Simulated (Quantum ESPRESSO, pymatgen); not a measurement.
# How much do settings move the PBE cell of ZnF2?

The experiment: a structure determination of ZnF2 (doi:10.1107/S0108768100017353, 2001; from the Crystallography Open Database) gives coordinates of symmetry P4_2/mnm and, in the standard setting, a = 4.7038 Å, c = 3.1336 Å, at 293 K. Of 2 other database entries left by a screen for date, conditions and known doubts (one for each paper, copies merged, outliers from papers on other subjects dropped), 2 agree within 0.3 % on the edges; their volumes differ by 0.0 to +0.1 %. The calculations give a static lattice, without the thermal and zero-point expansion that the measured cell holds, so a cell somewhat smaller than measured can be the better one. The base settings aren't converged: a higher cutoff moves the PBE volume by +0.7 %. Before PBE is judged against this, how far do numerical settings move its result?

Calculated with Quantum ESPRESSO 7.5; plane-wave DFT, scalar-relativistic, without spin-orbit coupling; levels PBE, program as each step says.

## 1. The starting structure

Symmetry: P4_2/mnm, No. 136, tetragonal system. The conventional cell has a = 4.704 Å, b = 4.704 Å, c = 3.134 Å, α = 90.00°, β = 90.00°, γ = 90.00°. Nearest to Zn lie 6 F at 2.02 to 2.04 Å. Nearest to F lie 3 Zn at 2.02 to 2.04 Å. Farther neighbours and most contacts between anions are not listed.

## 2. PBE, the base run (Quantum ESPRESSO, GBRV 1.5 ultrasoft)

The work starts with PBE at the base settings of this series. The cutoff is 544 eV.

File pw.in:

```
&control
  calculation = 'vc-relax'
  pseudo_dir = './'
  outdir = './tmp'
  disk_io = 'none'
  tstress = .true.
  tprnfor = .true.
  forc_conv_thr = 3.89e-04
  etot_conv_thr = 1.0e-4
  nstep = 60
/
&system
  ibrav = 0
  nat = 6
  ntyp = 2
  ecutwfc = 40
  ecutrho = 240
  occupations = 'smearing'
  smearing = 'fd'
  degauss = 0.00367
/
&electrons
  conv_thr = 3.0e-08
  mixing_beta = 0.4
  electron_maxstep = 120
/
&ions
/
&cell
  press_conv_thr = 0.15
/
ATOMIC_SPECIES
  Zn 65.380 zn_pbe_v1.uspp.F.UPF
  F 18.998 f_pbe_v1.4.uspp.F.UPF
CELL_PARAMETERS angstrom
  4.70380000 0.00000000 0.00000000
  0.00000000 4.70380000 0.00000000
  0.00000000 0.00000000 3.13360000
ATOMIC_POSITIONS crystal
  Zn 0.00000000 0.00000000 0.00000000
  Zn 0.50000000 0.50000000 0.50000000
  F 0.30350000 0.30350000 0.00000000
  F 0.19650000 0.80350000 0.50000000
  F 0.69650000 0.69650000 0.00000000
  F 0.80350000 0.19650000 0.50000000
K_POINTS automatic
  6 6 9 0 0 0
```

Run with:

```console
> OMP_NUM_THREADS=1 mpirun -n 4 pw.x -nk 4 -in pw.in > pw.x.log
```

What it wrote:

```text
Program PWSCF v.7.5 starts

     This program is part of the open-source Quantum ESPRESSO suite
     for quantum simulation of materials; please cite
         "P. Giannozzi et al., J. Phys.:Condens. Matter 21 395502 (2009);
         "P. Giannozzi et al., J. Phys.:Condens. Matter 29 465901 (2017);
         "P. Giannozzi et al., J. Chem. Phys. 152 154105 (2020);
          URL
     in publications or presentations arising from this work. More details at

     Parallel version (MPI & OpenMP), running on       4 processor cores
     Number of MPI processes:                 4
     Threads/MPI process:                     1

     MPI processes distributed on     1 nodes
     110593 MiB available memory on the printing compute node when the environment starts

     Current dimensions of program PWSCF are:
     Max number of different atomic species (ntypx) = 10
     Max number of k-points (npk) =  40000
     Max angular momentum in pseudopotentials (lmaxx) =  4
     Message from routine setup:
     using ibrav=0 with symmetry is DISCOURAGED, use correct ibrav instead

     K-points division:     npool     =       4
     Subspace diagonalization in iterative solution of the eigenvalue problem:
     a serial algorithm will be used

     G-vector sticks info
     --------------------
     sticks:   dense  smooth     PW     G-vecs:    dense   smooth      PW
     Sum        1489    1005    305                29285    15955    2717

     Using Slab Decomposition

     bravais-lattice index     =            0
     lattice parameter (alat)  =       8.8889  a.u.
     unit-cell volume          =     467.8836 (a.u.)^3
     number of atoms/cell      =            6
     number of atomic types    =            2
     number of electrons       =        68.00
     number of Kohn-Sham states=           41
     kinetic-energy cutoff     =      40.0000  Ry
     charge density cutoff     =     240.0000  Ry
     scf convergence threshold =      3.0E-08
     mixing beta               =       0.4000
     number of iterations used =            8  plain     mixing
     energy convergence thresh.=      1.0E-04
     force convergence thresh. =      3.9E-04
     press convergence thresh. =      1.5E-01
     Exchange-correlation=  SLA  PW   PBX  PBC
                           (   1   4   3   4   0   0   0)
     nstep                     =           60

     celldm(1)=   8.888894  celldm(2)=   0.000000  celldm(3)=   0.000000
     celldm(4)=   0.000000  celldm(5)=   0.000000  celldm(6)=   0.000000

     crystal axes: (cart. coord. in units of alat)
               a(1) = (   1.000000   0.000000   0.000000 )
               a(2) = (   0.000000   1.000000   0.000000 )
               a(3) = (   0.000000   0.000000   0.666185 )

     reciprocal axes: (cart. coord. in units 2 pi/alat)
               b(1) = (  1.000000  0.000000  0.000000 )
               b(2) = (  0.000000  1.000000  0.000000 )
               b(3) = (  0.000000  0.000000  1.501085 )

     PseudoPot. # 1 for Zn read from file:
     ./zn_pbe_v1.uspp.F.UPF
     Pseudo is Ultrasoft, Zval = 20.0
     Generated by new atomic code, or converted to UPF format
     Using radial grid of  943 points,  6 beta functions with:
                l(1) =   0
                l(2) =   0
                l(3) =   1
                l(4) =   1
                l(5) =   2
                l(6) =   2
     Q(r) pseudized with  8 coefficients,  rinner =    1.100   1.100   1.100
                                                       1.100   1.100

     PseudoPot. # 2 for F  read from file:
     ./f_pbe_v1.4.uspp.F.UPF
     Pseudo is Ultrasoft, Zval =  7.0
     Generated by new atomic code, or converted to UPF format
     Using radial grid of  799 points,  4 beta functions with:
                l(1) =   0
                l(2) =   0
                l(3) =   1
                l(4) =   1
     Q(r) pseudized with  8 coefficients,  rinner =    0.950   0.950   0.950

     atomic species   valence    mass     pseudopotential
     Zn               20.00    65.38000     Zn( 1.00)
     F                 7.00    18.99800     F ( 1.00)

     16 Sym. Ops., with inversion, found ( 8 have fractional translation)

   Cartesian axes

     site n.     atom                  positions (alat units)
         1        Zn     tau(   1) = (   0.0000000   0.0000000   0.0000000  )
         2        Zn     tau(   2) = (   0.5000000   0.5000000   0.3330924  )
         3        F      tau(   3) = (   0.3035000   0.3035000   0.0000000  )
         4        F      tau(   4) = (   0.1965000   0.8035000   0.3330924  )
         5        F      tau(   5) = (   0.6965000   0.6965000   0.0000000  )
         6        F      tau(   6) = (   0.8035000   0.1965000   0.3330924  )

     number of k points=    50  Fermi-Dirac smearing, width (Ry)=  0.0037
     [... k-point list left out ...]

     Dense  grid:    29285 G-vectors     FFT dimensions: (  48,  48,  30)

     Smooth grid:    15955 G-vectors     FFT dimensions: (  36,  36,  24)

     Estimated max dynamical RAM per process >      64.89 MB

     Estimated total dynamical RAM >     238.13 MB

     Initial potential from superposition of free atoms

     starting charge      67.9997, renormalised to      68.0000
     Starting wfcs are   42 randomized atomic wfcs

[...]
celldm(1)=   8.888894  celldm(2)=   0.000000  celldm(3)=   0.000000
     celldm(4)=   0.000000  celldm(5)=   0.000000  celldm(6)=   0.000000

     crystal axes: (cart. coord. in units of alat)
               a(1) = (   1.016740   0.000000   0.000000 )
               a(2) = (   0.000000   1.016740   0.000000 )
               a(3) = (   0.000000   0.000000   0.675775 )

     reciprocal axes: (cart. coord. in units 2 pi/alat)
               b(1) = (  0.983536  0.000000  0.000000 )
               b(2) = (  0.000000  0.983536  0.000000 )
               b(3) = (  0.000000  0.000000  1.479783 )

     PseudoPot. # 1 for Zn read from file:
     ./zn_pbe_v1.uspp.F.UPF
     Pseudo is Ultrasoft, Zval = 20.0
     Generated by new atomic code, or converted to UPF format
     Using radial grid of  943 points,  6 beta functions with:
[...]
l(6) =   2
     Q(r) pseudized with  8 coefficients,  rinner =    1.100   1.100   1.100
                                                       1.100   1.100

     PseudoPot. # 2 for F  read from file:
     ./f_pbe_v1.4.uspp.F.UPF
     Pseudo is Ultrasoft, Zval =  7.0
     Generated by new atomic code, or converted to UPF format
     Using radial grid of  799 points,  4 beta functions with:
                l(1) =   0
                l(2) =   0
                l(3) =   1
                l(4) =   1
     Q(r) pseudized with  8 coefficients,  rinner =    0.950   0.950   0.950

     atomic species   valence    mass     pseudopotential
     Zn               20.00    65.38000     Zn( 1.00)
     F                 7.00    18.99800     F ( 1.00)

     16 Sym. Ops., with inversion, found ( 8 have fractional translation)

   Cartesian axes

     site n.     atom                  positions (alat units)
         1        Zn     tau(   1) = (   0.0000000   0.0000000   0.0000000  )
         2        Zn     tau(   2) = (   0.5083699   0.5083699   0.3378873  )
         3        F      tau(   3) = (   0.3090674   0.3090674  -0.0000000  )
         4        F      tau(   4) = (   0.1993025   0.8174373   0.3378873  )
         5        F      tau(   5) = (   0.7076723   0.7076723   0.0000000  )
         6        F      tau(   6) = (   0.8174373   0.1993025   0.3378873  )

     number of k points=    50  Fermi-Dirac smearing, width (Ry)=  0.0037
     [... k-point list left out ...]

     Dense  grid:    30777 G-vectors     FFT dimensions: (  48,  48,  30)

     Smooth grid:    16777 G-vectors     FFT dimensions: (  40,  40,  30)

     Estimated max dynamical RAM per process >      68.11 MB

     Estimated total dynamical RAM >     249.88 MB

     Initial potential from superposition of free atoms

     starting charge      67.9997, renormalised to      68.0000
     Starting wfcs are   42 randomized atomic wfcs

[...]
per-process dynamical memory:    47.1 Mb

     Self-consistent Calculation

[...]
total energy              =   -1117.95372879 Ry
[...]
iteration #  7     ecut=    40.00 Ry     beta= 0.40
     Davidson diagonalization with overlap
     ethr =  5.80E-09,  avg # of iterations =  2.0

     total cpu time spent up to now is      141.8 secs

     total energy              =   -1117.95373012 Ry
     estimated scf accuracy    <       0.00000199 Ry

     iteration #  8     ecut=    40.00 Ry     beta= 0.40
     Davidson diagonalization with overlap
     ethr =  2.93E-09,  avg # of iterations =  2.0

     total cpu time spent up to now is      143.7 secs

     total energy              =   -1117.95373047 Ry
     estimated scf accuracy    <       0.00000003 Ry

     iteration #  9     ecut=    40.00 Ry     beta= 0.40
     Davidson diagonalization with overlap
     ethr =  4.43E-11,  avg # of iterations =  2.0

     total cpu time spent up to now is      146.0 secs

     total energy              =   -1117.95373049 Ry
     estimated scf accuracy    <          8.7E-09 Ry

     iteration # 10     ecut=    40.00 Ry     beta= 0.40
     Davidson diagonalization with overlap
     ethr =  1.28E-11,  avg # of iterations =  2.0

     total cpu time spent up to now is      148.3 secs

     total energy              =   -1117.95373049 Ry
     estimated scf accuracy    <          6.0E-10 Ry

     iteration # 11     ecut=    40.00 Ry     beta= 0.40
     Davidson diagonalization with overlap
     ethr =  8.84E-13,  avg # of iterations =  2.0

     total cpu time spent up to now is      150.1 secs

     End of self-consistent calculation
     [... eigenvalues left out ...]
     the Fermi energy is     5.7100 ev

!    total energy              =   -1117.95373049 Ry
     estimated scf accuracy    <          2.2E-11 Ry
     smearing contrib. (-TS)   =      -0.00000000 Ry
     internal energy E=F+TS    =   -1117.95373049 Ry

     The total energy is F=E-TS. E is the sum of the following terms:
     one-electron contribution =    -945.38387242 Ry
     hartree contribution      =     500.47400995 Ry
     xc contribution           =    -122.12398057 Ry
     ewald contribution        =    -550.91988746 Ry

     convergence has been achieved in  11 iterations

     Forces acting on atoms (cartesian axes, Ry/au):

[...]
atom    2 type  1   force =     0.00000000    0.00000000   -0.00000000
     atom    3 type  2   force =     0.00000475    0.00000475    0.00000000
     atom    4 type  2   force =    -0.00000475    0.00000475   -0.00000000
     atom    5 type  2   force =    -0.00000475   -0.00000475    0.00000000
     atom    6 type  2   force =     0.00000475   -0.00000475    0.00000000

     Total force =     0.000013     Total SCF correction =     0.000002
     SCF correction compared to forces is large: reduce conv_thr to get better values

     Computing stress (Cartesian axis) and pressure

          total   stress  (Ry/bohr**3)                   (kbar)     P=        4.34
   0.00003046   0.00000000   0.00000000            4.48        0.00        0.00
   0.00000000   0.00003046   0.00000000            0.00        4.48        0.00
   0.00000000   0.00000000   0.00002753            0.00        0.00        4.05

     Message from routine punch:
     Nothing written, as per user request (disk_io='none')

     [... timings left out ...]
=------------------------------------------------------------------------------=
   JOB DONE.
=------------------------------------------------------------------------------=
```

Run time: 2.5 min. Hardware: 4 MPI ranks of Intel Xeon Platinum 8259CL at 2.50GHz (Skylake/Cascade Lake), shared host; peak memory 0.44 GiB.

Relaxation path:

```
step  energy less that of the first step (eV)  largest force (eV/Å)  volume (Å³)
   1                                   0.0000                0.0519        69.33
   2                                  -0.0522                0.0065        71.43
   3                                  -0.0597                0.0309        72.79
   4                                  -0.0599                0.0246        72.65
   5                                  -0.0600                0.0169        72.61
   6                                  -0.0602                0.0066        72.62
   7                                  -0.0602                0.0001        72.68
   8                                  -0.0602                0.0002        72.71
   9                                  -0.0602                0.0003        72.70
  10                                  -0.0602                0.0004        72.71
  11                                  -0.0742                0.0002        72.71
```

```
conventional cell, symmetrised  before  after  change
                         a (Å)   4.704  4.783  +1.7 %
                         b (Å)   4.704  4.783  +1.7 %
                         c (Å)   3.134  3.179  +1.4 %
              volume (Å³/atom)   11.56  12.12  +4.9 %
```

Final coordinates:

```
Zn F
1.0
     4.78254    0.00000    0.00000
     0.00000    4.78254    0.00000
     0.00000    0.00000    3.17871
Zn F
2 4
Cartesian
  0.0000 0.0000 0.0000
  2.3913 2.3913 1.5894
  1.4538 1.4538 0.0000
  0.9375 3.8451 1.5894
  3.3287 3.3287 0.0000
  3.8451 0.9375 1.5894
```

Quantum ESPRESSO ends a cell relaxation with one calculation on a basis chosen anew, whose energy isn't comparable with those of the walk. The program keeps the symmetry of the start, so no distortion to lower symmetry was tested.

Conventional cell: a = 4.7825 Å (+1.67 %), c = 3.1787 Å (+1.44 %); volume 12.118 Å³ an atom.

The last calculation, on a fresh basis, leaves +0.43 GPa. That residue limits the comparison, and a cutoff test may show a larger error.

PBE: volume error +4.9 %.

## 3. PBE, k-mesh 3×3×4

This run takes the base input with another k-mesh, to see whether the cell has converged in Brillouin-zone sampling.

Changes to pw.in since step 2:

```diff
@@ -46,2 +46,2 @@
 K_POINTS automatic
-  6 6 9 0 0 0
+  3 3 4 0 0 0
```

What it wrote:

```text
[banner, memory and clock lines left out]
Program PWSCF v.7.5 starts

          URL

     Message from routine setup:
     using ibrav=0 with symmetry is DISCOURAGED, use correct ibrav instead

     G-vector sticks info

     bravais-lattice index     =            0
     lattice parameter (alat)  =       8.8889  a.u.
     unit-cell volume          =     467.8836 (a.u.)^3
     number of atoms/cell      =            6
[...]
SCF correction compared to forces is large: reduce conv_thr to get better values

     Computing stress (Cartesian axis) and pressure

          total   stress  (Ry/bohr**3)                   (kbar)     P=        4.30
[...]
0.00000000   0.00003044   0.00000000            0.00        4.48        0.00
   0.00000000   0.00000000   0.00002683            0.00        0.00        3.95

     Message from routine punch:
     Nothing written, as per user request (disk_io='none')

     [... timings left out ...]
[key lines of the parts left out:]
!    total energy              =   -1117.95362485 Ry
the Fermi energy is     5.8388 ev
convergence has been achieved in  11 iterations
```

Run time: 53 s. Hardware: 4 MPI ranks; peak memory 0.39 GiB.

Conventional cell: a = 4.7821 Å (+1.66 %), c = 3.1794 Å (+1.46 %); volume 12.118 Å³ an atom.

The last calculation, on a fresh basis, leaves +0.43 GPa. That residue limits the comparison, and a cutoff test may show a larger error.

PBE, k-mesh 3×3×4: volume error +4.9 %, against +4.9 % for PBE; the edges move by 0.02 % at most.

## 4. PBE, cutoff 735 eV

This run takes the base input with another plane-wave cutoff, for wavefunctions and density alike. Stress converges more slowly with the basis than energy does, so cells feel a low cutoff first.

Changes to pw.in since step 3:

```diff
@@ -15,4 +15,4 @@
   ntyp = 2
-  ecutwfc = 40
-  ecutrho = 240
+  ecutwfc = 54
+  ecutrho = 324
   occupations = 'smearing'
@@ -46,2 +46,2 @@
 K_POINTS automatic
-  3 3 4 0 0 0
+  6 6 9 0 0 0
```

What it wrote:

```text
[banner, memory and clock lines left out]
Program PWSCF v.7.5 starts

          URL

     Message from routine setup:
     using ibrav=0 with symmetry is DISCOURAGED, use correct ibrav instead

     G-vector sticks info

     bravais-lattice index     =            0
     lattice parameter (alat)  =       8.8889  a.u.
     unit-cell volume          =     467.8836 (a.u.)^3
     number of atoms/cell      =            6
[...]
Total force =     0.000132     Total SCF correction =     0.000001

     Computing stress (Cartesian axis) and pressure

          total   stress  (Ry/bohr**3)                   (kbar)     P=        0.84
[...]
0.00000000   0.00000597   0.00000000            0.00        0.88        0.00
   0.00000000   0.00000000   0.00000517            0.00        0.00        0.76

     Message from routine punch:
     Nothing written, as per user request (disk_io='none')

     [... timings left out ...]
[key lines of the parts left out:]
!    total energy              =   -1117.95899049 Ry
the Fermi energy is     5.5917 ev
convergence has been achieved in  11 iterations
```

Wall time 4.2 min (4 MPI ranks); peak memory 0.57 GiB; 17 min of CPU time.

Conventional cell: a = 4.7971 Å (+1.98 %), c = 3.1802 Å (+1.49 %); volume 12.197 Å³ an atom.

PBE, cutoff 735 eV: volume error +5.6 %, against +4.9 % for PBE; the edges move by 0.30 % at most.

(Continued in part 2 of 2.)

[Logs are printed without paths, hosts, clocks, repeated set-up lines and the standing remarks that a program may print on its own settings, such as how far it seeks lower states.]

[Hosts, paths, dates, database ids (printed as entryN), source tags and the programs' standing remarks are cut or masked in the printed files.]

[Quantum ESPRESSO's closing line is left out.]
